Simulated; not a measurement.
## Magnetic state of EuMn2Sb2 from several starts

Does EuMn2Sb2 prefer parallel or opposed moments?

Program: an electronic-structure code. Level of theory: PBE with U = 6 eV on Eu f; plane-wave spin-polarised DFT, collinear, PAW, self-consistent single point; PAW set soft_1. Results are calculated unless marked as measured.

Most raw output is cut from this account.

In doubt: couplings from runs with rigid moments are approximate, which bears on exchange couplings and what follows from them.

## 1. Set-up

The structure is trigonal, space group P-3m1 (No. 164). Conventional cell: a = 4.570 Å, b = 4.570 Å, c = 7.660 Å, α = 90.00°, β = 90.00°, γ = 120.00°. Eu has 6 Sb at 3.31 Å nearest. Nearest to Mn lie 4 Sb at 2.76 to 2.79 Å. Nearest to Sb lie 4 Mn at 2.76 to 2.79 Å and 3 Eu at 3.31 Å. Farther neighbours are not listed.

## 2. Start 1: ferro +++

A self-consistent run from these starting moments shows which magnetic state they lead to.

All moments start parallel, the simplest order.

File input.yaml:

```yaml
crystal:
  lattice:
    - [4.57, 0.0, 0.0]
    - [-2.285, 3.9577360953, 0.0]
    - [0.0, 0.0, 7.66]
  atoms:
    - { symbol: Eu, position: [0.0, 0.0, 0.0], spin: 7.0 }
    - { symbol: Mn, position: [0.3333333333, 0.6666666667, 0.62], spin: 3.5 }
    - { symbol: Mn, position: [0.6666666667, 0.3333333333, 0.38], spin: 3.5 }
    - { symbol: Sb, position: [0.3333333333, 0.6666666667, 0.26] }
    - { symbol: Sb, position: [0.6666666667, 0.3333333333, 0.74] }
magnetization:
  spin_polarized: true
kpoints:
  mp_grid: { grid: [8, 8, 4] }
hamiltonian:
  xc: pbe
  hubbard:
    sites: [{ species: Eu, l: f, u_eff: 6.0 }]
    projectors: ortho-atomic
  pseudopotentials: { kind: paw, paw: { folder: soft_1 } }
scf:
  occupations: { method: fermi_dirac, width: 0.05 }
  lower_state_search: "off"
checkpoint:
  write: ground.run
  compress: false
  write_wavefunctions: false
  write_every: 100000
```

Run with:

```
> dft run input.yaml --threads 4 --pin off --max-ram 8192MiB --backend cpu --events-out ev --progress --plain --runs-dir out
```

The job ended after 13 s (4 threads of Intel Xeon at 2.60GHz (Ice Lake), shared host; peak memory 0.84 GiB; 44 s of CPU time).

Site moment by atom:

| atom | site moment (μB) |
| --- | --- |
| Eu1 | 7.01 |
| Mn2 | 4.06 |
| Mn3 | 4.06 |
| Sb4 | -0.03 |
| Sb5 | -0.03 |

The run ends ferromagnetic, with moments up to 7.01 μB.

## 3. Run 2 (antiferro q=(0,1/2,0) +−−++−)

Wavevectors q are in fractions of the reciprocal vectors of the first cell as typed.

Opposed moments come next; the k mesh has the same density, so that energies compare.

The cell is doubled to 10 atoms to hold this order.

input.yaml, the sections that differ from step 2:

```yaml
crystal:
  lattice:
    - [4.57, 0.0, 0.0]
    - [-4.57, 7.9154721906, 0.0]
    - [0.0, 0.0, 7.66]
  atoms:
    - { symbol: Eu, position: [0.0, 0.0, 0.0], spin: 7.0 }
    - { symbol: Eu, position: [0.0, 0.5, 0.0], spin: -7.0 }
    - { symbol: Mn, position: [0.3333333333, 0.3333333334, 0.62], spin: -3.5 }
    - { symbol: Mn, position: [0.3333333333, 0.8333333333, 0.62], spin: 3.5 }
    - { symbol: Mn, position: [0.6666666667, 0.1666666666, 0.38], spin: 3.5 }
    - { symbol: Mn, position: [0.6666666667, 0.6666666666, 0.38], spin: -3.5 }
    - { symbol: Sb, position: [0.3333333333, 0.3333333334, 0.26] }
    - { symbol: Sb, position: [0.3333333333, 0.8333333333, 0.26] }
    - { symbol: Sb, position: [0.6666666667, 0.1666666666, 0.74] }
    - { symbol: Sb, position: [0.6666666667, 0.6666666666, 0.74] }
kpoints:
  mp_grid: { grid: [8, 4, 4] }
# magnetization, hamiltonian, scf, checkpoint: as in step 2
```

Elapsed: 61 s, on 4 threads; peak memory 2.6 GiB.

Site moment by atom:

| atom | site moment (μB) |
| --- | --- |
| Eu1 | 6.94 |
| Eu2 | -6.94 |
| Mn3 | -3.99 |
| Mn4 | 3.99 |
| Mn5 | 3.99 |
| Mn6 | -3.99 |
| Sb7 | 0.00 |
| Sb8 | 0.00 |
| Sb9 | 0.00 |
| Sb10 | 0.00 |

The run ends antiferromagnetic, with moments up to 6.94 μB, 95.1 meV an atom below the first run in free energy.

## 4. Start 3: antiferro q=(0,0,1/2) +−+−−+

The cell is doubled to 10 atoms to hold this order.

This run holds the same structure in another cell (b 9.140 → 4.570 Å, c 7.660 → 15.320 Å).

input.yaml, the sections that differ from step 3:

```yaml
crystal:
  lattice:
    - [4.57, 0.0, 0.0]
    - [-2.285, 3.9577360953, 0.0]
    - [0.0, 0.0, 15.32]
  atoms:
    - { symbol: Eu, position: [0.0, 0.0, 0.0], spin: 7.0 }
    - { symbol: Eu, position: [0.0, 0.0, 0.5], spin: -7.0 }
    - { symbol: Mn, position: [0.3333333333, 0.6666666667, 0.31], spin: 3.5 }
    - { symbol: Mn, position: [0.3333333333, 0.6666666667, 0.81], spin: -3.5 }
    - { symbol: Mn, position: [0.6666666667, 0.3333333333, 0.19], spin: -3.5 }
    - { symbol: Mn, position: [0.6666666667, 0.3333333333, 0.69], spin: 3.5 }
    - { symbol: Sb, position: [0.3333333333, 0.6666666667, 0.13] }
    - { symbol: Sb, position: [0.3333333333, 0.6666666667, 0.63] }
    - { symbol: Sb, position: [0.6666666667, 0.3333333333, 0.37] }
    - { symbol: Sb, position: [0.6666666667, 0.3333333333, 0.87] }
kpoints:
  mp_grid: { grid: [8, 8, 2] }
# magnetization, hamiltonian, scf, checkpoint: as in step 3
```

The job ended after 15 s (4 threads; peak memory 1.6 GiB).

Site moment by atom:

| atom | site moment (μB) |
| --- | --- |
| Eu1 | 6.93 |
| Eu2 | -6.93 |
| Mn3 | 4.00 |
| Mn4 | -4.00 |
| Mn5 | -4.00 |
| Mn6 | 4.00 |
| Sb7 | -0.01 |
| Sb8 | 0.01 |
| Sb9 | 0.01 |
| Sb10 | -0.01 |

The run ends antiferromagnetic, with moments up to 6.93 μB, 105 meV an atom below the first run in free energy.

## 5. Order 4, typed as antiferro q=(0,0,1/2) +−+−+−

This order needs a doubled cell of 10 atoms.

Edit input.yaml of step 4 so:

```diff
@@ -10,4 +10,4 @@
     - { symbol: Mn, position: [0.3333333333, 0.6666666667, 0.81], spin: -3.5 }
-    - { symbol: Mn, position: [0.6666666667, 0.3333333333, 0.19], spin: -3.5 }
-    - { symbol: Mn, position: [0.6666666667, 0.3333333333, 0.69], spin: 3.5 }
+    - { symbol: Mn, position: [0.6666666667, 0.3333333333, 0.19], spin: 3.5 }
+    - { symbol: Mn, position: [0.6666666667, 0.3333333333, 0.69], spin: -3.5 }
     - { symbol: Sb, position: [0.3333333333, 0.6666666667, 0.13] }
```

Wall time 26 s (4 threads); peak memory 1.5 GiB.

The run ends antiferromagnetic, with moments up to 6.94 μB, 1.24 meV an atom below the first run in free energy.

## 6. Energies of the orders

Lowest of the starts tried; no proof of the ground state. Ranking, by row:

| typed order | final state | order kept | energy over the lowest (meV an atom) | energy (meV a magnetic atom) | largest moment (μB) | net moment (μB a cell) | atoms |
| --- | --- | --- | --- | --- | --- | --- | --- |
| antiferro q=(0,0,1/2) +-+--+ | antiferromagnetic | yes | 0 | 0 | 6.925 | 0 | 10 |
| antiferro q=(0,1/2,0) +--++- | antiferromagnetic | yes | 10.06 | 16.77 | 6.944 | 0 | 10 |
| antiferro q=(0,0,1/2) +-+-+- | antiferromagnetic | yes | 104 | 173.3 | 6.944 | 0 | 10 |
| ferro +++ | ferromagnetic | yes | 105.2 | 175.3 | 7.007 | 16.02 | 5 |

## 7. Against a Heisenberg model

Couplings from a run on the lowest state (rigid moments), the nearest shells, then any above a tenth of the largest J:

| pair | distance (Å) | mean J (meV) | range within the shell (meV) |
| --- | --- | --- | --- |
| Mn–Mn | 3.22 | -35.1 | 0 |
| Eu–Mn | 3.93 | -0.228 | 0 |
| Eu–Eu | 4.57 | 0.119 | 0 |
| Mn–Mn | 4.57 | -6.85 | 0 |
| Eu–Mn | 5.43 | 1.10 | 0 |
| Mn–Mn | 5.59 | -1.37 | 0 |
| Eu–Mn | 6.03 | 0.732 | 0 |
| Mn–Mn | 6.39 | -0.361 | 0 |

With E = −Σ J e·e over ordered pairs, summed pair by pair out to 8.44 Å, the orders cost (meV a magnetic atom):

| typed order | self-consistent | from the couplings |
| --- | --- | --- |
| antiferro q=(0,0,1/2) +-+--+ | 0.0 | 0.0 |
| antiferro q=(0,1/2,0) +--++- | 16.8 | 18.4 |
| antiferro q=(0,0,1/2) +-+-+- | 173.3 | 139.0 |
| ferro +++ | 175.3 | 140.7 |

## 8. Results

* lowest state found: antiferromagnetic (typed antiferro q=(0,0,1/2) +−+−−+)
* largest site moment in that state: 6.93 μB
* net moment a cell in that state: 0 μB
* next state: antiferromagnetic, 16.8 meV a magnetic atom higher

Of the runs that finished, the antiferromagnetic state from the start «antiferro q=(0,0,1/2) +−+−−+» lies lowest, with moments up to 6.93 μB, 17 meV a magnetic atom below the next, another antiferromagnetic state. The moments on Eu and Mn change by no more than 2 % between the orders, so they keep their size. A coupling run on the lowest state with moments reads a negative rotation (-39 meV a cell at q = (0.00, 0.00, 0.00) of its cell, a point of a coarse mesh), so another order, collinear or not, may lie lower; for orders in the ranking the self-consistent energies outweigh this reading. The couplings rank the orders as the self-consistent runs do; the largest miss is 34.6 meV, on an order at 175 meV.

What this leaves open: Only free energies at a smearing of 0.05 eV are compared; with states at the Fermi level the differences shift at zero width. Only 4 distinct collinear end states were compared; further patterns, canted and longer-period orders are not in the ranking. The cell is a database entry; whether it is the phase that this substance takes at low temperature was not checked, so the results belong to this structure alone. The program's own search for lower states was off in the run that this rests on. The 4f shell is half filled, so it carries no orbital moment to first order.

[Logs and program files are shortened in this print: banners, set-up blocks, solver, clock and traceback lines can be left out without a mark of their own.]

[Logs are printed without paths, hosts, clocks, repeated set-up lines and the standing remarks that a program may print on its own settings, such as how far it seeks lower states.]

[Hosts, paths, dates, database ids (printed as entryN), source tags and the programs' standing remarks are cut or masked in the printed files.]

[Where a cell is said to come from a database of computed structures, the database is the Materials Project.]
